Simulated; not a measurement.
# Angle-resolved view of monolayer HfBrN

Aim: the bands that angle-resolved photoemission would see on monolayer HfBrN, and the vacuum level.

Method: DFT, PBEsol, plane-wave PAW, default files, scalar-relativistic, in the first sound run; inputs show where later runs differ.

### 1. Set-up

The cell holds 6 atoms: 2 Br, 2 Hf and 2 N. Cell: a = 3.605 Å, b = 3.605 Å, c = 21.523 Å, α = 90.0°, β = 90.0°, γ = 120.0°. It derives from HfBrN. How the cell was made: sheets cut from a layered crystal; 1 sheet. Regions: L1, 1 atom (1 Br); L2, 2 atoms (1 N and 1 Hf); L3, 2 atoms (1 Hf and 1 N); rest, 1 atom (1 Br). Vacuum lies along c.

### 2. Relaxation

Levels and vacuum steps follow bond lengths, so the atoms are relaxed first. A dispersion term is on.

File input.yaml:

```yaml
crystal:
  lattice:
    - [3.604510089, 0.0, 0.0]
    - [-1.802255044, 3.121597305, 0.0]
    - [0.0, 0.0, 21.5225651955]
  atoms:
    - { symbol: Br, position: [0.333333333, 0.666666667, 0.651528527] }
    - { symbol: Hf, position: [0.0, 0.0, 0.559720194] }
    - { symbol: "N", position: [0.666666667, 0.333333333, 0.539895913] }
    - { symbol: "N", position: [0.0, 0.0, 0.460104087] }
    - { symbol: Hf, position: [0.666666667, 0.333333333, 0.440279806] }
    - { symbol: Br, position: [0.333333333, 0.666666667, 0.348471473] }
kpoints:
  mp_grid: { grid: [6, 6, 1] }
scf:
  occupations: { method: fermi_dirac, width: 0.02 }
  n_extra_bands: 8
hamiltonian:
  xc: pbesol
  pseudopotentials: { kind: paw }
  dispersion: d3bj
output:
  forces: true
  write_potential: true
  volumetric_format: []
relax:
  f_tol: 0.03
  max_steps: 45
```

On the command line:

```sh
$ dft run input.yaml --threads 4 --pin off --max-ram 12288MiB --backend cpu --events-out ev --progress --plain --runs-dir out
```

Numbers of over 12 decimals in the logs are rounded to 6 here.

Log:

```text
scf.n_extra_bands = 8 over 38 filled bands (N_el = 76.0): the run solves 46 bands
Engine: dft, x86_64-unknown-linux-gnu
Pseudopotentials: kind: paw
Pseudopotential: Br, paw, valence charge 7, recommended cutoff 420 eV (normal), Br.paw
Pseudopotential: Hf, paw, valence charge 26, recommended cutoff 420 eV (normal), Hf.paw
Pseudopotential: N, paw, valence charge 5, recommended cutoff 420 eV (normal), N.paw
Functional definition: PBEsol
  exchange = pbesol_x
  correlation = pbesol_c
Crystal: 6 atoms, lattice volume = 242.168 Å³
Basis set: ecut = 420 eV, 4655 PW (Γ), exchange–correlation on 50×50×288 points (8 copies of the dense FFT grid, shifted against one another)
Bands: 46, of which v1, the nominal top of the filled ones, is band 38 counted from 1 (37 counted from 0)
Symmetry: 12 space group operations
Space group: P-3m1 (ITA 164), of the structure as read, at distance tolerance 6.2e-5 Å
k-points: 7 of 36
Non-local potential: Br, projectors of the file, l = 0: 2, l = 1: 2, l = 2: 2
Non-local potential: Hf, projectors of the file, l = 0: 3, l = 1: 2, l = 2: 2, l = 3: 3
Non-local potential: N, projectors of the file, l = 0: 2, l = 1: 2, l = 2: 1
PAW form: soft (Blöchl's): semilocal exchange-correlation on the pseudo side does not see the compensation charge
PAW frozen core: Br, regenerated for the run's functional, and the local potential with it (the file was generated under x = pbe(κ = 0.804, μ = 0.219515), c = pbe(β = 0.066725))
PAW frozen core: Hf, regenerated for the run's functional, and the local potential with it (the file was generated under x = pbe(κ = 0.804, μ = 0.219515), c = pbe(β = 0.066725))
PAW frozen core: N, regenerated for the run's functional, and the local potential with it (the file was generated under x = pbe(κ = 0.804, μ = 0.219515), c = pbe(β = 0.066725))
PAW one-centre angular grid: Br, 110 points (default); XC on 64 Gauss nodes
PAW one-centre angular grid: Hf, 590 points (default); XC on 64 Gauss nodes
PAW one-centre angular grid: N, 110 points (default); XC on 64 Gauss nodes
Initial density: superposition of atomic densities (neutral atoms: chi_scale 0, normalization atom), corrected by the library's trained network
Initial wavefunctions: pseudopotential atomic-orbital guess
Functional: x = pbesol(κ = 0.804, μ = 0.123457), c = pbesol(β = 0.046)
SCF iter   1: F=—  HF=-37437.749416 eV  |F-HF|=—  |Δ(HF+E_count)|=         —  Δρ=6.13e-3  dr2=1.71e-1  ethr=1.77e-3  ⟨swp⟩=8.4  Hψ=1446  notcnv=0  defer=1
preconditioner: auto → Resta (q_TF=auto, 2.249 Å⁻¹)  ε∞=2.5  [insulator: Δε(μ)=1.874 eV  Ē_g=16.501 eV  σ=0.020 eV  W_gap=1.00  n_scr=56 (ndim 8)  ℏωp=20.2 eV  f_vac=0.561  D(μ)=0.00/eV (n_scr^D=0)  ε∞_Penn≈2.5  vacuum switching on, ρ_ref=2.0e-2 e/Å³]
SCF iter   2: F=—  HF=-37437.716658 eV  |F-HF|=—  |Δ(HF+E_count)|=   3.28e-2  Δρ=2.03e-3  dr2=9.59e-3  ethr=2.25e-4  ⟨swp⟩=3.1  Hψ=620  notcnv=0  defer=15
SCF iter   3: F=—  HF=-37437.715709 eV  |F-HF|=—  |Δ(HF+E_count)|=   9.49e-4  Δρ=8.97e-4  dr2=1.87e-3  ethr=1.26e-5  ⟨swp⟩=2.7  Hψ=586  notcnv=0  defer=15
SCF iter   4: F=—  HF=-37437.715980 eV  |F-HF|=—  |Δ(HF+E_count)|=   2.71e-4  Δρ=3.99e-4  dr2=5.28e-4  ethr=2.47e-6  ⟨swp⟩=2.1  Hψ=527  notcnv=0  defer=15
SCF iter   5: F=—  HF=-37437.716118 eV  |F-HF|=—  |Δ(HF+E_count)|=   1.38e-4  Δρ=9.06e-5  dr2=2.84e-5  ethr=6.94e-7  ⟨swp⟩=2.3  Hψ=495  notcnv=0  defer=15
SCF iter   6: F=-37437.716128 eV  HF=-37437.716124 eV  |F-HF|=4.01e-6  |Δ(HF+E_count)|=   5.99e-6  Δρ=4.12e-5  dr2=3.49e-6  ethr=2.96e-8  ⟨swp⟩=14.0  Hψ=3704  notcnv=0
SCF 1 converged in 6 iterations: F = -37437.716128 eV  dr2 = 3.49e-6
  greatest PAW one-centre occupation: 0.998 electrons in one spin orbital (limit 2), on the Hf atom at site 4 (counted from 0), in its partial waves of l = 3
relax step   1: F+E_penalty+E_count = -37437.71612848 eV  Δ(F+E_penalty+E_count) = +0.000e0 eV  max|allowed force component| = 2.173e-1 eV/Å  Δτ_max = 0.0000 Å  (6 SCF iters, dr2 threshold 2.25e-5 eV, accepted)
Initial density: handed on by an earlier stage of this run
Initial wavefunctions: those handed on with the density
iter 1 solved again at ethr=5.35e-5 eV; its pass at ethr=3.10e-3 eV (dr2=4.07e-2 eV) is discarded
SCF iter   1: F=—  HF=-37437.718064 eV  |F-HF|=—  |Δ(HF+E_count)|=         —  Δρ=2.27e-3  dr2=4.19e-2  ethr=5.35e-5  ⟨swp⟩=2.9  Hψ=1196  notcnv=0  defer=15
preconditioner: auto → Resta (q_TF=auto, 2.249 Å⁻¹)  ε∞=2.5  [insulator: Δε(μ)=2.023 eV  Ē_g=16.571 eV  σ=0.020 eV  W_gap=1.00  n_scr=56 (ndim 8)  ℏωp=20.2 eV  f_vac=0.569  D(μ)=0.00/eV (n_scr^D=0)  ε∞_Penn≈2.5  vacuum switching on, ρ_ref=2.0e-2 e/Å³]
SCF iter   2: F=—  HF=-37437.710596 eV  |F-HF|=—  |Δ(HF+E_count)|=   7.47e-3  Δρ=8.81e-4  dr2=3.23e-3  ethr=5.35e-5  ⟨swp⟩=3.4  Hψ=456  notcnv=0  defer=15
SCF iter   3: F=—  HF=-37437.709872 eV  |F-HF|=—  |Δ(HF+E_count)|=   7.23e-4  Δρ=5.16e-4  dr2=5.76e-4  ethr=4.25e-6  ⟨swp⟩=2.0  Hψ=539  notcnv=0  defer=15
SCF iter   4: F=—  HF=-37437.709942 eV  |F-HF|=—  |Δ(HF+E_count)|=   6.93e-5  Δρ=2.25e-4  dr2=1.30e-4  ethr=7.58e-7  ⟨swp⟩=2.0  Hψ=528  notcnv=0  defer=15
SCF iter   5: F=—  HF=-37437.709918 eV  |F-HF|=—  |Δ(HF+E_count)|=   2.39e-5  Δρ=5.36e-5  dr2=7.30e-6  ethr=1.71e-7  ⟨swp⟩=2.0  Hψ=505  notcnv=0  defer=15
SCF iter   6: F=-37437.709918 eV  HF=-37437.709919 eV  |F-HF|=7.72e-7  |Δ(HF+E_count)|=   6.09e-7  Δρ=2.19e-5  dr2=1.11e-6  ethr=3.88e-9  ⟨swp⟩=13.0  Hψ=3535  notcnv=0
SCF 2 converged in 6 iterations: F = -37437.709918 eV  dr2 = 1.11e-6
relax step   2: F+E_penalty+E_count = -37437.70991773 eV  Δ(F+E_penalty+E_count) = +6.211e-3 eV  max|allowed force component| = 3.197e-1 eV/Å  Δτ_max = 0.0826 Å  (6 SCF iters, dr2 threshold 2.95e-6 eV, rejected (line search))
SCF iter   1: F=—  HF=-37437.727247 eV  |F-HF|=—  |Δ(HF+E_count)|=         —  Δρ=1.24e-3  dr2=1.38e-2  ethr=1.71e-4  ⟨swp⟩=4.7  Hψ=742  notcnv=0  defer=15
preconditioner: auto → Resta (q_TF=auto, 2.249 Å⁻¹)  ε∞=2.5  [insulator: Δε(μ)=2.074 eV  Ē_g=16.511 eV  σ=0.020 eV  W_gap=1.00  n_scr=56 (ndim 8)  ℏωp=20.2 eV  f_vac=0.565  D(μ)=0.00/eV (n_scr^D=0)  ε∞_Penn≈2.5  vacuum switching on, ρ_ref=2.0e-2 e/Å³]
SCF iter   2: F=—  HF=-37437.724592 eV  |F-HF|=—  |Δ(HF+E_count)|=   2.65e-3  Δρ=4.91e-4  dr2=1.05e-3  ethr=1.81e-5  ⟨swp⟩=2.9  Hψ=502  notcnv=0  defer=15
SCF iter   3: F=—  HF=-37437.724368 eV  |F-HF|=—  |Δ(HF+E_count)|=   2.24e-4  Δρ=2.82e-4  dr2=2.01e-4  ethr=1.38e-6  ⟨swp⟩=2.0  Hψ=542  notcnv=0  defer=15
SCF iter   4: F=—  HF=-37437.724333 eV  |F-HF|=—  |Δ(HF+E_count)|=   3.51e-5  Δρ=1.50e-4  dr2=6.34e-5  ethr=2.65e-7  ⟨swp⟩=2.0  Hψ=507  notcnv=0  defer=15
SCF iter   5: F=—  HF=-37437.724447 eV  |F-HF|=—  |Δ(HF+E_count)|=   1.14e-4  Δρ=3.50e-5  dr2=3.38e-6  ethr=8.34e-8  ⟨swp⟩=2.4  Hψ=508  notcnv=0  defer=15
SCF iter   6: F=—  HF=-37437.724447 eV  |F-HF|=—  |Δ(HF+E_count)|=   3.89e-7  Δρ=1.22e-5  dr2=3.64e-7  ethr=4.44e-9  ⟨swp⟩=3.1  Hψ=584  notcnv=0  defer=15
SCF iter   7: F=-37437.724447 eV  HF=-37437.724447 eV  |F-HF|=2.78e-8  |Δ(HF+E_count)|=   7.77e-8  Δρ=4.85e-6  dr2=4.44e-8  ethr=1.32e-10  ⟨swp⟩=11.6  Hψ=2743  notcnv=0
SCF 3 converged in 7 iterations: F = -37437.724447 eV  dr2 = 4.44e-8
relax step   3: F+E_penalty+E_count = -37437.72444681 eV  Δ(F+E_penalty+E_count) = -8.318e-3 eV  max|allowed force component| = 2.933e-2 eV/Å  Δτ_max = 0.0365 Å  (7 SCF iters, accepted)
NSCF: frozen V_eff on 7 k-points
the band table was solved once a step of the walk had ended and its energy, with any forces and stress, was formed, with the checks that follow a solve (1704 applications of the Hamiltonian). They found nothing against the state; the energy, forces and stress were not computed again (output.eigenvalues in the input reference)
SCF converged after 7 iterations
Free energy (F): -37437.724447 eV
Harris-Foulkes:  -37437.724447 eV  (|F-HF|=2.78e-8)
Internal energy: -37437.724447 eV  (E = F + TS)
E sigma→0 (E₀):  -37437.724447 eV
Fermi energy:    2.338533 eV
--- Per-component energies (eV) ---
  E_band       = -974.310975
  E_kinetic    = 1375.012679
  E_local      = -95874.843637  (includes V_loc(G=0)·N_el)
  E_nonlocal   = -2242.177442
  E_hartree    = 46940.571660
  E_xc         = -1238.774236
  E_vxc        = -893.410851  (∫ρ·V_xc dr)
  E_paw        = -18264.541213  (= ΣΔE_a)
  E_vpaw       = 2779.976029  (= ΣTr[D̂ρ^β])
  E_aug_tail   = 0.000184  (compensation charges beyond the density's cutoff)
  E_ewald      = 31865.617624
  E_disp       = -1.332988  (pairwise vdW)
  E_core_change = 2.742921  (= ΣΔE_core)
  E_smearing   = -0.000000  (= −TS)
  E_closure    = 0.000000  (closes the sum)
  Σ components = -37437.724447   (vs F -37437.724447, Δ=0.00e0)
--- Forces (eV/Å), atoms counted from 1 ---
  atom   1  Br     0.00000000     0.00000000    -0.00216468
  atom   2  Hf     0.00000000     0.00000000    -0.02067425
  atom   3  N     -0.00000000    -0.00000000    -0.02932618
  atom   4  N      0.00000000     0.00000000     0.02932618
  atom   5  Hf    -0.00000000    -0.00000000     0.02067425
  atom   6  Br    -0.00000000    -0.00000000     0.00216468
  max |Σ_I F_I| component: 9.25e-17 eV/Å
--- Band table (eV; the first three rows and the last of 7) ---
  k-point 0: bands = [... 34 lower, 0.7586, 0.8689, 0.8689, 1.3144, 4.5984, 4.5984, 4.8008, 5.8279, ... 4 higher]
  k-point 1: bands = [... 34 lower, -0.1387, 0.3688, 0.6557, 1.2717, 4.7617, 4.8127, 5.3854, 6.0644, ... 4 higher]
  k-point 2: bands = [... 34 lower, -0.1666, -0.1641, 0.3309, 0.7793, 5.1228, 5.1425, 5.7482, 6.4255, ... 4 higher]
  k-point 6: bands = [... 34 lower, -0.9835, -0.0160, -0.0160, 1.0586, 3.3658, 4.6708, 6.3629, 6.3629, ... 4 higher]
--- Relaxed structure (3 steps of the walk, 2 accepted, 0 SCFs on fresh bases) ---
  F+E_penalty+E_count = -37437.72444681 eV   max|allowed force component| = 2.933e-2 eV/Å
  atoms:
    - { symbol: Br, position: [0.333333, 0.666667, 0.649832] }
    - { symbol: Hf, position: [0, 0, 0.559338] }
    - { symbol: N, position: [0.666667, 0.333333, 0.539951] }
    - { symbol: N, position: [0, 0, 0.460049] }
    - { symbol: Hf, position: [0.666667, 0.333333, 0.440662] }
    - { symbol: Br, position: [0.333333, 0.666667, 0.350168] }
```

It took 2.8 s on 4 threads of AMD EPYC 9R14 (Zen 4), shared host; peak memory 0.78 GiB; 9.6 s of CPU time.

Step by step:

```tsv
step	energy less that of the first step (eV)	largest force component (eV/Å)
1	0.0000	0.2173
2	0.0062	0.3197
3	-0.0083	0.0293
```

Relaxation step 2 was tried and not accepted.

The run keeps the 12 symmetry operations that it works with, so distortions that break them were not tested.

The atoms that moved most (Å):

```tsv
atom	dx	dy	dz	length
Br6	0.000	0.000	0.037	0.037
Br1	0.000	0.000	-0.037	0.037
Hf2	0.000	0.000	-0.008	0.008
Hf5	0.000	0.000	0.008	0.008
```

Final coordinates:

```xyz
6
Lattice="3.6045 0.0000 0.0000 -1.8023 3.1216 0.0000 0.0000 0.0000 21.5226" Properties=species:S:1:pos:R:3
Br    0.0000    2.0811   13.9861
Hf    0.0000    0.0000   12.0384
N     1.8023    1.0405   11.6211
N     0.0000    0.0000    9.9014
Hf    1.8023    1.0405    9.4842
Br    0.0000    2.0811    7.5365
```

A gap read on the k-mesh alone can miss the band edges.

Numbers from this step:

```yaml
free_energy: -37437.7244 eV
fermi_energy: 2.339 eV
symmetry_operations: 12
gap_on_the_k_mesh: 2.051 eV
ionisation_potential_upper_face: 6.306 eV
upper_vacuum_level_less_the_lowest_empty_level_kohn_sham_affinity: 4.255 eV
ionisation_potential_lower_face: 6.306 eV
```

The relaxation ends 1.4 meV an atom lower, with a largest force component of 0.029 eV/Å.

### 3. Layer-resolved bands, DOS and potential

The main run: bands along the zone's path, the projected DOS and the planar potential.

File input.yaml:

```yaml
crystal:
  lattice:
    - [3.6045100888, -3.0e-10, 0.0]
    - [-1.8022550442, 3.1215973053, 0.0]
    - [0.0, 0.0, 21.5225651955]
  atoms:
    - { symbol: Br, position: [0.3333333333, 0.6666666667, 0.6498322097] }
    - { symbol: Hf, position: [0.0, 0.0, 0.5593379251] }
    - { symbol: "N", position: [0.6666666667, 0.3333333333, 0.5399510649] }
    - { symbol: "N", position: [0.0, 0.0, 0.4600489351] }
    - { symbol: Hf, position: [0.6666666667, 0.3333333333, 0.4406620749] }
    - { symbol: Br, position: [0.3333333333, 0.6666666667, 0.3501677903] }
kpoints:
  mp_grid: { grid: [12, 12, 1] }
scf:
  occupations: { method: fermi_dirac, width: 0.02 }
  n_extra_bands: 8
hamiltonian:
  xc: pbesol
  pseudopotentials: { kind: paw }
output:
  forces: true
  write_potential: true
  volumetric_format: []
  efg: { contact_densities: true }
  dos:
    projected: true
    de: 0.05
    e_range: [-30, 12]
    method: { smearing: { sigma: 0.12, scheme: gaussian } }
  eigenstates:
    kpoints:
      - [0.33333333, 0.33333333, 0.0]
      - [0.31666667, 0.31666667, 0.0]
      - [0.3, 0.3, 0.0]
      - [0.28333333, 0.28333333, 0.0]
      - [0.26666667, 0.26666667, 0.0]
      - [0.25, 0.25, 0.0]
      # [... 40 more points ...]
      - [0.36666667, 0.26666667, 0.0]
      - [0.35, 0.3, 0.0]
    e_range: [-8.0, 6.0]
    unfold:
      supercell_matrix: [[1, 0, 0], [0, 1, 0], [0, 0, 1]]
      layers: { axis: 3, edges: [0.164316, 0.425778, 0.574222, 0.57561, 0.835683] }
```

Log:

```text
[...]
Hf: output.efg is read without spin–orbit coupling, which moves field gradients at and beside such atoms by some per cent and up to a factor of two; PAW files take it under magnetization.noncollinear and magnetization.spin_orbit
[...]
Crystal: 6 atoms, lattice volume = 242.168 Å³
Basis set: ecut = 420 eV, 4655 PW (Γ), exchange–correlation on 50×50×288 points (8 copies of the dense FFT grid, shifted against one another)
Bands: 46, of which v1, the nominal top of the filled ones, is band 38 counted from 1 (37 counted from 0)
Symmetry: 12 space group operations
[...]
k-points: 19 of 144
[...]
SCF iter   1: F=—  HF=-37436.425560 eV  |F-HF|=—  |Δ(HF+E_count)|=         —  Δρ=6.19e-3  dr2=1.67e-1  ethr=1.77e-3  ⟨swp⟩=8.3  Hψ=3970  notcnv=0
[...]
SCF iter   8: F=-37436.392000 eV  HF=-37436.392000 eV  |F-HF|=1.02e-8  |Δ(HF+E_count)|=   5.40e-7  Δρ=2.05e-6  dr2=8.78e-9  ethr=1.32e-10  ⟨swp⟩=20.8  Hψ=8552  notcnv=0
SCF 1 converged in 8 iterations: F = -37436.392000 eV  dr2 = 8.78e-9
[...]
NSCF: frozen V_eff on 48 k-points
WARN: The output density's exchange-correlation potential varies sharply where the density is thin. Do not read a vacuum level from v_tot or v_xc, or from such a field of the output density. On a cell that repeats whose density bears no net charge and no dipole along the vacuum's axis use v_es (v_loc + v_h of the components); under efield.dipole_correction with no amplitude use v_es + v_field, which holds any externa [...]
SCF converged after 8 iterations
Free energy (F): -37436.392000 eV
[...]
Internal energy: -37436.392000 eV  (E = F + TS)
E sigma→0 (E₀):  -37436.392000 eV
Fermi energy:    2.394394 eV
[...]
--- Forces (eV/Å), atoms counted from 1 ---
  atom   1  Br     0.00000000    -0.00000000     0.07991910
  atom   2  Hf     0.00000000    -0.00000000     0.02634422
  atom   3  N     -0.00000000     0.00000000    -0.01969768
  atom   4  N      0.00000000    -0.00000000     0.01969768
  atom   5  Hf     0.00000000     0.00000000    -0.02634422
  atom   6  Br    -0.00000000     0.00000000    -0.07991910
  max |Σ_I F_I| component: 4.63e-17 eV/Å
--- PAW observables at the nuclei: V_zz in 10²¹ V/m², potentials from the cell's mean, atoms counted from 1 ---
  atom   1  Br V_zz =    +6.566542   η = 0.0000   by run symmetry: allowed
            electrostatic potential = -4902.754903 V   contact ρ = 292714.399086 e/Å³
  atom   2  Hf V_zz =    +9.009888   η = 0.0000   by run symmetry: allowed
            electrostatic potential = -14166.319692 V   contact ρ = 7519049.296969 e/Å³
  atom   3  N  V_zz =    -0.844076   η = 0.0000   by run symmetry: allowed
            electrostatic potential = -508.958978 V   contact ρ = 1404.531938 e/Å³
  atom   4  N  V_zz =    -0.844076   η = 0.0000   by run symmetry: allowed
            electrostatic potential = -508.958978 V   contact ρ = 1404.531938 e/Å³
  atom   5  Hf V_zz =    +9.009888   η = 0.0000   by run symmetry: allowed
            electrostatic potential = -14166.319692 V   contact ρ = 7519049.296969 e/Å³
  atom   6  Br V_zz =    +6.566542   η = 0.0000   by run symmetry: allowed
            electrostatic potential = -4902.754903 V   contact ρ = 292714.399086 e/Å³
--- Band table (eV; the first three rows and the last of 19) ---
  k-point 0: bands = [... 34 lower, 0.7584, 0.8687, 0.8687, 1.3146, 4.5985, 4.5985, 4.8010, 5.8280, ... 4 higher]
  k-point 1: bands = [... 34 lower, 0.4953, 0.6362, 0.8174, 1.3996, 4.6597, 4.6643, 4.9659, 5.8958, ... 4 higher]
  k-point 2: bands = [... 34 lower, -0.1388, 0.3686, 0.6555, 1.2718, 4.7619, 4.8128, 5.3855, 6.0645, ... 4 higher]
  k-point 18: bands = [... 34 lower, -0.9834, -0.0158, -0.0158, 1.0589, 3.3659, 4.6709, 6.3630, 6.3630, ... 4 higher]
```

The job ended after 6.5 s (4 threads; peak memory 0.94 GiB; 22 s of CPU time).

The column dr2 measures how far the density is from self-consistency, as an energy; F and HF (Harris–Foulkes) agree once it is small.

This step gave:

| Item | Value |
| --- | --- |
| free energy | -37436.3920 eV |
| Fermi energy | 2.394 eV |
| gap on the k-mesh | 1.966 eV |
| zero of energy | valence-band maximum |
| share of occupied states in no projected shell | 0.003 of the occupied states in the window |
| ionisation potential, upper face | 6.221 eV |
| ionisation potential, lower face | 6.221 eV |

A(k,E), total over k along the path and E. Zero: valence-band maximum.

Values in eV⁻¹, 12 rows by 16 columns, each cell a mean:
```
2.82 2.89 2.42 1.82 1.93 2.30 1.92 2.09 2.36 2.41 2.67 2.84 2.86 2.84 2.99 2.80
0.35 1.03 2.02 2.36 2.07 2.09 2.58 2.32 1.80 1.50 2.03 1.97 1.94 1.86 0.87 0.34
0.92 0.75 0.96 1.01 1.50 2.20 2.57 2.47 1.85 1.53 0.84 0.95 1.00 0.76 0.71 0.91
0.90 0.82 0.14 0.08 0.09 0.12 0.15 0.14 0.10 0.08 0.07 0.08 0.10 0.33 0.88 0.90
0.11 0.08 0.07 0.07 0.09 0.11 0.12 0.12 0.10 0.08 0.07 0.07 0.07 0.07 0.09 0.11
0.81 0.49 0.28 0.70 0.97 1.18 1.67 1.37 1.05 0.82 0.34 0.22 0.22 0.25 0.55 0.82
1.60 1.88 2.50 2.13 2.13 3.17 2.92 3.17 2.62 2.17 2.49 2.68 2.71 2.51 1.79 1.57
2.31 2.46 2.68 2.87 2.63 1.28 1.00 1.06 2.01 2.83 2.81 2.71 2.40 2.59 2.61 2.30
3.39 3.38 2.68 2.62 2.38 2.41 2.54 2.52 2.18 2.32 2.49 2.18 2.64 2.60 2.82 3.32
2.63 2.21 2.30 2.19 2.67 2.93 2.94 2.91 3.00 2.27 2.15 2.47 2.25 2.28 2.50 2.63
0.49 0.82 0.77 0.71 0.45 0.19 0.14 0.15 0.34 0.81 0.93 0.92 0.87 0.92 0.94 0.57
0.05 0.06 0.06 0.05 0.05 0.04 0.04 0.04 0.05 0.05 0.07 0.11 0.17 0.12 0.07 0.06
```
Columns: k along the path (Å⁻¹) from 0 to 2.75; rows upwards: E (eV) from -6.71 to 5.71.

A(k,E), top over k along the path and E. Zero: valence-band maximum.

Ten even steps from '0' (0.01 eV⁻¹) to '9' (2.31 eV⁻¹), each cell a mean:
```
223333223233223223332333323322
333221101233333321123333333333
000112222123432111111111110000
000001111110001111221110000000
000000111223332211000000000000
000000000000000000000000000000
000000000000000000000000000000
000000000000000000000000000000
000000000000000000000000000000
000000000000000000000000000000
000000111123432111100000000000
000011123579998543222111111000
222334543430003434444333222122
013333346321012354345544542210
432232331001110013200123334434
566333322221012222322221123565
434555321112321111244433333334
221111111222222211122333332222
221111111000000011000000000112
000000000000000000000111111000
000000000000000000000000000000
000000000000000000000000000000
```
Columns: k along the path (Å⁻¹) from 0 to 2.75; rows upwards: E (eV) from -6.71 to 5.71.

(Continued in part 2 of 3.)

[Logs are printed without paths, hosts, clocks, repeated set-up lines and the standing remarks that a program may print on its own settings, such as how far it seeks lower states.]

[Hosts, paths, dates, database ids (printed as entryN), source tags and the programs' standing remarks are cut or masked in the printed files.]

[Maps of the electrostatic potential energy from the program leave out the sawtooth potential of an applied field or a dipole correction, so their vacuum need not be flat; work functions include it.]
